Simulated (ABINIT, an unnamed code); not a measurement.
# BN (F-43m): response to strain, field and displacements, part 4 of 4

Wanted: the second derivatives of the energy of BN (F-43m) by strain, field and displacement.

ABINIT 10.8.3; DFT LDA, scalar-relativistic, plane waves, PseudoDojo norm-conserving pseudopotentials.

So far. Step 6 (Linear response at Γ): The acoustic modes at Γ come out as far as 1.5 cm⁻¹ from zero, where they should vanish, a small numerical error; the Born charges miss their sum rule by 3.4e-8 e, which is good. Step 7 (Modes with the sum rule): The rule moves no optical mode by more than 0.1 cm⁻¹.

## Step 9: Finite strains in the unnamed code

Finite strains of the cell give the same constants by another road.

This step: DFT LDA, scalar-relativistic, plane waves, PseudoDojo norm-conserving pseudopotentials (unnamed code).

input.yaml

```yaml
crystal:
  lattice:
    - [-1.7908132258, 0.0, 1.7908132258]
    - [0.0, 1.7908132258, 1.7908132258]
    - [-1.7908132258, 1.7908132258, 0.0]
  atoms:
    - { symbol: B, position: [0.0, 0.0, 0.0] }
    - { symbol: "N", position: [0.75, 0.75, 0.75] }
kpoints:
  mp_grid: { grid: [12, 12, 12] }
hamiltonian:
  xc: lda
  pseudopotentials: { kind: nc, accuracy: standard }
scf:
  occupations: { method: fixed }
output:
  forces: true
  stress: true
  eigenvalues: true
basis:
  ecutwfc: 1387.781
elastic:
  mode: relaxed_ion
```

On the command line:

```sh
> dft run input.yaml --threads 4 --pin off --max-ram 8192MiB --backend cpu --events-out ev --progress --plain --runs-dir out
```

What it wrote:

```text
Engine: dft, x86_64-unknown-linux-gnu
Pseudopotentials: kind: nc
Pseudopotential: B, nc, valence charge 3, recommended cutoff 1034.032677 eV (normal), B.nc.paw (PseudoDojo's, or run here from an input of PseudoDojo's; its table is named by hamiltonian.pseudopotentials.accuracy)
Pseudopotential: N, nc, valence charge 5, recommended cutoff 1142.878222 eV (normal), N.nc.paw (PseudoDojo's, or run here from an input of PseudoDojo's; its table is named by hamiltonian.pseudopotentials.accuracy)
Functional definition: SPW92
  exchange = slater_x
  correlation = pw_c
Crystal: 2 atoms, lattice volume = 11.486 Å³
Basis set: ecut = 1387.781 eV, 1363 PW (Γ)
Bands: 8, of which v1, the nominal top of the filled ones, is band 4 counted from 1 (3 counted from 0)
Symmetry: 24 space group operations
Space group: F-43m (ITA 216), of the structure as read, at distance tolerance 2.3e-5 Å
k-points: 72 of 1728 (time reversal used)
Non-local potential: B, projectors of the file, l = 0: 2, l = 1: 2
Non-local potential: N, projectors of the file, l = 0: 2, l = 1: 2
Initial density: superposition of atomic densities (chi_scale 0.1, normalization cell, long waves kept (reshape's long-wave potential 0.00 eV rms))
Initial wavefunctions: pseudopotential atomic-orbital guess
Functional: x = slater, c = lda
SCF iter   1: F=—  HF=-366.180426 eV  |F-HF|=—  |Δ(HF+E_count)|=         —  Δρ=1.58e-1  dr2=2.27e0  ethr=3.10e-3  ⟨swp⟩=5.2  Hψ=3744  notcnv=0  defer=109
preconditioner: auto → none  [insulator: Δε(μ)=5.980 eV  Ē_g=20.691 eV  n_scr=0 (ndim 8)  ℏωp=31.0 eV  f_vac=0.000  ε∞_Penn≈3.2]
SCF iter   2: F=—  HF=-365.425665 eV  |F-HF|=—  |Δ(HF+E_count)|=   7.55e-1  Δρ=6.24e-2  dr2=2.57e-1  ethr=3.10e-3  ⟨swp⟩=2.3  Hψ=1659  notcnv=0  defer=110
SCF iter   3: F=—  HF=-365.347585 eV  |F-HF|=—  |Δ(HF+E_count)|=   7.81e-2  Δρ=2.14e-2  dr2=3.35e-2  ethr=3.10e-3  ⟨swp⟩=3.4  Hψ=1017  notcnv=0  defer=126
SCF iter   4: F=—  HF=-365.336919 eV  |F-HF|=—  |Δ(HF+E_count)|=   1.07e-2  Δρ=2.79e-3  dr2=3.07e-4  ethr=4.19e-4  ⟨swp⟩=3.7  Hψ=1092  notcnv=0  defer=135
SCF iter   5: F=—  HF=-365.336873 eV  |F-HF|=—  |Δ(HF+E_count)|=   4.60e-5  Δρ=1.74e-4  dr2=1.25e-6  ethr=3.83e-6  ⟨swp⟩=2.0  Hψ=714  notcnv=0  defer=135
SCF iter   6: F=—  HF=-365.336874 eV  |F-HF|=—  |Δ(HF+E_count)|=   7.94e-7  Δρ=2.84e-5  dr2=1.54e-8  ethr=1.56e-8  ⟨swp⟩=2.0  Hψ=797  notcnv=0  defer=32
SCF iter   7: F=—  HF=-365.336874 eV  |F-HF|=—  |Δ(HF+E_count)|=   1.83e-9  Δρ=1.05e-5  dr2=2.90e-9  ethr=1.93e-10  ⟨swp⟩=2.6  Hψ=860  notcnv=0  defer=32
SCF iter   8: F=—  HF=-365.336874 eV  |F-HF|=—  |Δ(HF+E_count)|=  9.39e-10  Δρ=2.94e-6  dr2=2.28e-10  ethr=3.62e-11  ⟨swp⟩=1.0  Hψ=576  notcnv=0  defer=32
SCF iter   9: F=—  HF=-365.336874 eV  |F-HF|=—  |Δ(HF+E_count)|=  7.47e-11  Δρ=2.80e-7  dr2=2.05e-12  ethr=2.85e-12  ⟨swp⟩=1.4  Hψ=637  notcnv=0  defer=32
SCF iter  10: F=-365.336874 eV  HF=-365.336874 eV  |F-HF|=5.68e-14  |Δ(HF+E_count)|=  5.68e-14  Δρ=1.13e-8  dr2=3.25e-15  ethr=1.00e-12  ⟨swp⟩=7.1  Hψ=3030  notcnv=0
SCF 1 converged in 10 iterations: F = -365.336874 eV  dr2 = 3.25e-15
Crystal: 2 atoms, lattice volume = 11.440 Å³
Symmetry: 8 space group operations
k-points: 163 of 1728 (time reversal used)
Initial density: handed on by an earlier stage of this run
Initial wavefunctions: those handed on with the density
iter 1 solved again at ethr=1.60e-6 eV; its pass at ethr=3.10e-3 eV (dr2=1.28e-4 eV) is discarded
SCF iter   1: F=—  HF=-365.336450 eV  |F-HF|=—  |Δ(HF+E_count)|=         —  Δρ=1.23e-3  dr2=1.32e-4  ethr=1.60e-6  ⟨swp⟩=2.3  Hψ=10211  notcnv=0  defer=245
preconditioner: auto → none  [insulator: Δε(μ)=4.399 eV  Ē_g=20.346 eV  n_scr=0 (ndim 8)  ℏωp=31.1 eV  f_vac=0.000  ε∞_Penn≈3.3]
SCF iter   2: F=—  HF=-365.336406 eV  |F-HF|=—  |Δ(HF+E_count)|=   4.38e-5  Δρ=4.38e-4  dr2=1.49e-5  ethr=1.60e-6  ⟨swp⟩=2.5  Hψ=2017  notcnv=0  defer=125
SCF iter   3: F=—  HF=-365.336401 eV  |F-HF|=—  |Δ(HF+E_count)|=   5.21e-6  Δρ=1.52e-4  dr2=1.80e-6  ethr=1.86e-7  ⟨swp⟩=1.9  Hψ=1781  notcnv=0
SCF iter   4: F=—  HF=-365.336401 eV  |F-HF|=—  |Δ(HF+E_count)|=   2.36e-7  Δρ=2.16e-5  dr2=1.46e-8  ethr=2.25e-8  ⟨swp⟩=2.1  Hψ=1968  notcnv=0
SCF iter   5: F=—  HF=-365.336401 eV  |F-HF|=—  |Δ(HF+E_count)|=   6.19e-8  Δρ=7.16e-7  dr2=2.42e-11  ethr=1.82e-10  ⟨swp⟩=1.0  Hψ=1312  notcnv=0
SCF iter   6: F=—  HF=-365.336401 eV  |F-HF|=—  |Δ(HF+E_count)|=  2.31e-11  Δρ=1.88e-7  dr2=9.52e-13  ethr=3.03e-13 (applied; sched 1.00e-12)  ⟨swp⟩=2.0  Hψ=1952  notcnv=0
SCF iter   7: F=-365.336401 eV  HF=-365.336401 eV  |F-HF|=1.14e-13  |Δ(HF+E_count)|=  5.68e-14  Δρ=5.18e-8  dr2=8.53e-14  ethr=1.00e-12  ⟨swp⟩=4.9  Hψ=4311  notcnv=0
SCF 2 converged in 7 iterations: F = -365.336401 eV  dr2 = 8.53e-14
Crystal: 2 atoms, lattice volume = 11.532 Å³
iter 1 solved again at ethr=1.11e-10 eV; its pass at ethr=3.10e-3 eV (dr2=8.86e-9 eV) is discarded
SCF iter   1: F=—  HF=-365.336403 eV  |F-HF|=—  |Δ(HF+E_count)|=         —  Δρ=1.15e-5  dr2=9.54e-9  ethr=1.11e-10  ⟨swp⟩=2.0  Hψ=9744  notcnv=0  defer=177
preconditioner: auto → none  [insulator: Δε(μ)=4.414 eV  Ē_g=20.226 eV  n_scr=0 (ndim 8)  ℏωp=30.9 eV  f_vac=0.000  ε∞_Penn≈3.3]
SCF iter   2: F=—  HF=-365.336403 eV  |F-HF|=—  |Δ(HF+E_count)|=   2.36e-9  Δρ=4.52e-6  dr2=9.99e-10  ethr=1.11e-10  ⟨swp⟩=2.7  Hψ=1991  notcnv=0  defer=177
SCF iter   3: F=—  HF=-365.336403 eV  |F-HF|=—  |Δ(HF+E_count)|=  1.53e-10  Δρ=2.06e-6  dr2=1.60e-10  ethr=1.25e-11  ⟨swp⟩=1.9  Hψ=1719  notcnv=0  defer=177
SCF iter   4: F=—  HF=-365.336403 eV  |F-HF|=—  |Δ(HF+E_count)|=  4.60e-12  Δρ=8.69e-7  dr2=3.09e-11  ethr=2.00e-12  ⟨swp⟩=1.0  Hψ=1304  notcnv=0  defer=177
SCF iter   5: F=—  HF=-365.336403 eV  |F-HF|=—  |Δ(HF+E_count)|=  5.12e-13  Δρ=1.85e-7  dr2=1.38e-12  ethr=3.87e-13 (applied; sched 1.00e-12)  ⟨swp⟩=1.1  Hψ=1341  notcnv=0  defer=177
SCF iter   6: F=-365.336403 eV  HF=-365.336403 eV  |F-HF|=5.68e-14  |Δ(HF+E_count)|=  1.71e-13  Δρ=2.16e-8  dr2=1.51e-14  ethr=1.00e-12  ⟨swp⟩=3.1  Hψ=5114  notcnv=0
SCF 3 converged in 6 iterations: F = -365.336403 eV  dr2 = 1.51e-14
Crystal: 2 atoms, lattice volume = 11.509 Å³
SCF iter   1: F=—  HF=-365.336756 eV  |F-HF|=—  |Δ(HF+E_count)|=         —  Δρ=1.76e-7  dr2=1.02e-13  ethr=1.00e-12  ⟨swp⟩=7.8  Hψ=10062  notcnv=0  defer=231
preconditioner: auto → none  [insulator: Δε(μ)=4.435 eV  Ē_g=20.256 eV  n_scr=0 (ndim 8)  ℏωp=31.0 eV  f_vac=0.000  ε∞_Penn≈3.3]
SCF iter   2: F=-365.336756 eV  HF=-365.336756 eV  |F-HF|=1.71e-13  |Δ(HF+E_count)|=  7.96e-13  Δρ=8.78e-8  dr2=2.33e-14  ethr=1.00e-12  ⟨swp⟩=2.9  Hψ=6364  notcnv=0
SCF 4 converged in 2 iterations: F = -365.336756 eV  dr2 = 2.33e-14
[...]
SCF iter   5: F=—  HF=-365.336600 eV  |F-HF|=—  |Δ(HF+E_count)|=  3.92e-12  Δρ=1.98e-7  dr2=3.10e-12  ethr=1.81e-13 (applied; sched 1.00e-12)  ⟨swp⟩=2.4  Hψ=3288  notcnv=0
SCF iter   6: F=-365.336600 eV  HF=-365.336600 eV  |F-HF|=1.14e-13  |Δ(HF+E_count)|=  9.09e-13  Δρ=2.27e-8  dr2=2.45e-14  ethr=1.00e-12  ⟨swp⟩=3.1  Hψ=9007  notcnv=0
SCF 8 converged in 6 iterations: F = -365.336600 eV  dr2 = 2.45e-14
relax step   3: F+E_penalty+E_count = -365.33659956 eV  Δ(F+E_penalty+E_count) = -1.036e-6 eV  max|allowed force component| = 2.637e-7 eV/Å  Δτ_max = 0.0001 Å  (6 SCF iters, accepted)
[...]
relax step   1: F+E_penalty+E_count = -365.33680459 eV  Δ(F+E_penalty+E_count) = +0.000e0 eV  max|allowed force component| = 5.648e-3 eV/Å  Δτ_max = 0.0000 Å  (8 SCF iters, accepted)
[...]
relax step   2: F+E_penalty+E_count = -365.33680522 eV  Δ(F+E_penalty+E_count) = -6.227e-7 eV  max|allowed force component| = 2.751e-7 eV/Å  Δτ_max = 0.0001 Å  (6 SCF iters, accepted)
[...]
relax step   1: F+E_penalty+E_count = -365.33680459 eV  Δ(F+E_penalty+E_count) = +0.000e0 eV  max|allowed force component| = 5.648e-3 eV/Å  Δτ_max = 0.0000 Å  (8 SCF iters, accepted)
[...]
relax step   2: F+E_penalty+E_count = -365.33680522 eV  Δ(F+E_penalty+E_count) = -6.227e-7 eV  max|allowed force component| = 2.373e-9 eV/Å  Δτ_max = 0.0001 Å  (6 SCF iters, accepted)
[...]
relax step   1: F+E_penalty+E_count = -365.33659707 eV  Δ(F+E_penalty+E_count) = +0.000e0 eV  max|allowed force component| = 1.130e-2 eV/Å  Δτ_max = 0.0000 Å  (8 SCF iters, accepted)
iter 1 solved again at ethr=7.40e-9 eV; its pass at ethr=3.10e-3 eV (dr2=5.92e-7 eV) is discarded
SCF iter   1: F=—  HF=-365.336600 eV  |F-HF|=—  |Δ(HF+E_count)|=         —  Δρ=9.70e-5  dr2=6.24e-7  ethr=7.40e-9  ⟨swp⟩=1.0  Hψ=15520  notcnv=0
SCF iter   2: F=—  HF=-365.336600 eV  |F-HF|=—  |Δ(HF+E_count)|=   2.58e-7  Δρ=3.70e-5  dr2=7.20e-8  ethr=7.40e-9  ⟨swp⟩=1.8  Hψ=2963  notcnv=0
SCF iter   3: F=—  HF=-365.336600 eV  |F-HF|=—  |Δ(HF+E_count)|=   2.67e-8  Δρ=5.37e-6  dr2=8.31e-10  ethr=9.01e-10  ⟨swp⟩=2.1  Hψ=3177  notcnv=0
SCF iter   4: F=—  HF=-365.336600 eV  |F-HF|=—  |Δ(HF+E_count)|=  7.34e-11  Δρ=5.69e-7  dr2=1.43e-11  ethr=1.04e-11  ⟨swp⟩=1.6  Hψ=2655  notcnv=0
SCF iter   5: F=—  HF=-365.336600 eV  |F-HF|=—  |Δ(HF+E_count)|=  9.09e-13  Δρ=2.85e-7  dr2=6.75e-12  ethr=1.78e-13 (applied; sched 1.00e-12)  ⟨swp⟩=2.1  Hψ=3253  notcnv=0
SCF iter   6: F=-365.336600 eV  HF=-365.336600 eV  |F-HF|=1.14e-13  |Δ(HF+E_count)|=  2.05e-12  Δρ=2.77e-8  dr2=1.59e-14  ethr=1.00e-12  ⟨swp⟩=3.3  Hψ=9057  notcnv=0
SCF 17 converged in 6 iterations: F = -365.336600 eV  dr2 = 1.59e-14
relax step   2: F+E_penalty+E_count = -365.33659956 eV  Δ(F+E_penalty+E_count) = -2.491e-6 eV  max|allowed force component| = 2.315e-7 eV/Å  Δτ_max = 0.0002 Å  (6 SCF iters, accepted)
iter 1 solved again at ethr=1.00e-12 eV; its pass at ethr=3.10e-3 eV (dr2=1.84e-14 eV) is discarded
SCF iter   1: F=—  HF=-365.336600 eV  |F-HF|=—  |Δ(HF+E_count)|=         —  Δρ=2.78e-8  dr2=1.59e-14  ethr=1.00e-12  ⟨swp⟩=1.8  Hψ=16191  notcnv=0
SCF iter   2: F=-365.336600 eV  HF=-365.336600 eV  |F-HF|=2.84e-13  |Δ(HF+E_count)|=  2.84e-13  Δρ=1.34e-8  dr2=3.65e-15  ethr=1.00e-12  ⟨swp⟩=4.3  Hψ=6817  notcnv=0
SCF 18 converged in 2 iterations: F = -365.336600 eV  dr2 = 3.65e-15
SCF converged after 10 iterations
Free energy (F): -365.336874 eV
Harris-Foulkes:  -365.336874 eV  (|F-HF|=5.68e-14)
Internal energy: -365.336874 eV  (E = F + TS)
E sigma→0 (E₀):  -365.336874 eV
Fermi energy:    11.358324 eV
--- Per-component energies (eV) ---
  E_band       = 27.185807
  E_kinetic    = 259.278937
  E_local      = -159.229440  (includes V_loc(G=0)·N_el)
  E_nonlocal   = -32.227734
  E_hartree    = 47.541618
  E_xc         = -118.976181
  E_vxc        = -135.719191  (∫ρ·V_xc dr)
  E_ewald      = -361.724073
  E_smearing   = -0.000000  (= −TS)
  E_closure    = -0.000000  (closes the sum)
  Σ components = -365.336874   (vs F -365.336874, Δ=0.00e0)
--- Forces (eV/Å), atoms counted from 1 ---
  atom   1  B      0.00000000     0.00000000    -0.00000000
  atom   2  N      0.00000000    -0.00000000     0.00000000
  max |Σ_I F_I| component: 2.66e-16 eV/Å
--- Stress (GPa, compression-positive) ---
       -0.001192      -0.000000       0.000000
        0.000000      -0.001192       0.000000
        0.000000       0.000000      -0.001192
  P = ⅓ Tr σ = -0.0012 GPa (-0.012 kbar)
--- Band table (eV; the first three rows and the last of 72) ---
  k-point 0: bands = ["-9.0206", "11.3583", "11.3583", "11.3583", "20.2388", "20.2388", "20.2388", "22.2551"]
  k-point 1: bands = ["-8.8472", "10.4389", "11.1705", "11.1705", "20.5020", "20.5203", "20.5203", "22.7672"]
  k-point 2: bands = ["-8.3325", "8.3126", "10.7146", "10.7146", "20.9295", "21.1723", "21.1723", "23.9857"]
  k-point 71: bands = ["-2.8245", "3.7302", "4.1227", "4.5989", "20.9635", "24.9688", "25.8917", "26.4736"]
--- Elastic constants: 2 strain directions × 4 members + reference (group order 24) ---
  dense FFT box of the reference and of every strained cell: 32×32×32
  strains applied: 11, 23; error gains: componentwise 1.00 (the most a stress slope's error grows in a printed constant), spectral 1.73 (1 for all six strains in a standard setting)
  C = ∂σ_k/∂η_j (tension-positive GPa; Voigt order 11 22 33 23 13 12):
       822.260    189.486    189.486      0.000      0.000      0.000
       189.486    822.260    189.486      0.000      0.000      0.000
       189.486    189.486    822.260      0.000     -0.000     -0.000
         0.000     -0.000     -0.000    477.803     -0.000     -0.000
        -0.000     -0.000     -0.000     -0.000    477.803      0.000
        -0.000      0.000      0.000     -0.000      0.000    477.803
  reference stress σ⁰ (GPa):      0.001      0.001      0.001     -0.000     -0.000     -0.000
  C* (energy form; C + prestress term) asymmetry max|C*_kj − C*_jk| = 3.335e-15 GPa — a small one proves nothing (zero by symmetry where the batch's group is 432, −43m or m−3m); a large one is finite-difference/SCF noise where every solve meets its electron count
  moduli (Voigt/Reuss/Hill, GPa): K = 400.41/400.41/400.41   G = 413.24/396.82/405.03   E = 908.70   ν = 0.122
  mechanically stable: yes (min eigenvalue of sym C = 477.80 GPa)
  strain η (Voigt 11):  stress-route row diagonal C_11 = 822.26 GPa, energy-path curvature d²(F+E_count+ΔE)/dδ²/Ω₀ = 822.27 GPa
    cells at ±δ against ±2δ: C31 189.49 and 189.51 GPa, apart by 0.00 % of the column's largest entry
         δ    σ_11 (GPa)             F (eV)   n_scf  n_hpsi   n_pw
    -4.000e-3      -3.3026        -365.3364009       7   24719   1363   relax 0 steps, max|allowed force component| 9.71e-17 eV/Å
    -2.000e-3      -1.6470        -365.3367556       2   17651   1363   relax 0 steps, max|allowed force component| 2.78e-17 eV/Å
     2.000e-3       1.6420        -365.3367559       2   17589   1371   relax 0 steps, max|allowed force component| 7.63e-17 eV/Å
     4.000e-3       3.2756        -365.3364033       6   22378   1371   relax 0 steps, max|allowed force component| 7.29e-17 eV/Å
  strain η (Voigt 23):  stress-route row diagonal C_44 = 477.80 GPa, energy-path curvature d²(F+E_count+ΔE)/dδ²/Ω₀ = 477.81 GPa
    cells at ±δ against ±2δ: C44 477.81 and 477.81 GPa, apart by 0.00 % of the column's largest entry
         δ    σ_23 (GPa)             F (eV)   n_scf  n_hpsi   n_pw
    -4.000e-3      -1.9112        -365.3365996       2   25041   1369   relax 3 steps, max|allowed force component| 2.64e-7 eV/Å
    -2.000e-3      -0.9556        -365.3368052       2   24978   1369   relax 2 steps, max|allowed force component| 2.75e-7 eV/Å
     2.000e-3       0.9556        -365.3368052       2   24983   1369   relax 2 steps, max|allowed force component| 2.37e-9 eV/Å
     4.000e-3       1.9112        -365.3365996       2   24999   1369   relax 2 steps, max|allowed force component| 2.31e-7 eV/Å
```

The job ended after 38 s (4 threads of Intel Xeon at 2.70GHz, shared host; peak memory 0.49 GiB).

Read from the output:

* pressure: -0.001192 GPa

The Voigt bulk modulus by finite strains is 400.4 GPa.

## Step 10: The two compared

The two runs side by side. Further quantities:

```
 quantity  ABINIT  unnamed
C11 (GPa)   822.2   822.3
C12 (GPa)   189.5   189.5
C13 (GPa)   189.5   189.5
C22 (GPa)   822.2   822.3
C23 (GPa)   189.5   189.5
C33 (GPa)   822.2   822.3
C44 (GPa)   477.8   477.8
C55 (GPa)   477.8   477.8
C66 (GPa)   477.8   477.8
```

## Step 11: Summary of results

```json
{"space group after relaxation": "F-43m", "volume per atom": "5.74 Å³", "highest optical zone-centre mode (no LO-TO term)": "1068 cm⁻¹", "highest mode moved by the LO-TO term": "1300 cm⁻¹", "mean high-frequency dielectric constant": "4.51", "largest Born charge in size (third of the trace)": "1.88 e", "mean static dielectric constant": "6.68", "C11, C33, C44, C12 (relaxed ions)": "822.2, 822.2, 477.8, 189.5 GPa", "imaginary optical modes at the zone centre (no q mesh in this session)": "none"}
```

**Reading.** BN (F-43m) has a bulk modulus of 400.4 GPa (Voigt mean, relaxed ions). Its largest piezoelectric constant is 0.70 C/m² in size. At the LDA level the optical modes of BN (F-43m) at the zone centre (no LO-TO term) lie at 1068 cm⁻¹. Along the directions run, the highest mode that the macroscopic field moves lies at 1300 cm⁻¹. Lattice motion raises the mean dielectric constant from 4.507 to 6.678. Letting the ions relax under strain lowers the stiffness by up to 4.3 GPa. Strain response and finite strains agree within 0.0 % of the largest constant. The Lyddane-Sachs-Teller relation holds: (ωLO/ωTO)² is 1.48 and ε₀/ε∞ is 1.48. These are harmonic frequencies at zero temperature: anharmonic shifts and linewidths and thermal expansion are left out. The structure comes from a database and need not be the phase that is stable at ambient conditions.

Calculation against experiment:

```
                                 quantity  measured  LDA PseudoDojo norm-conserving, ABINIT
                   lattice constant a (Å)    3.6152                          3.582 (-0.9 %)
Raman mode, TO mode at zone centre (cm⁻¹)   1053.93                           1068 (+1.4 %)
```

Measured values from arxiv:cond-mat/0702656 (2007).

**Verdict.** The lattice constant a is off by -0.9 %: fair agreement. The Raman mode is off by +1.4 %: good agreement. The grades are ours: good and fair within 0.7 and 1.5 % for the lattice constant a and 3 and 7 % for the Raman mode. For lattice constants and Raman mode the calculation has a static lattice, without zero-point motion or thermal expansion (measured at up to 300 K).

[Host names and launcher messages were left out of these logs when they were recorded.]

[Logs are printed without paths, hosts, clocks, repeated set-up lines and the standing remarks that a program may print on its own settings, such as how far it seeks lower states.]

[Hosts, paths, dates, database ids (printed as entryN), source tags and the programs' standing remarks are cut or masked in the printed files.]
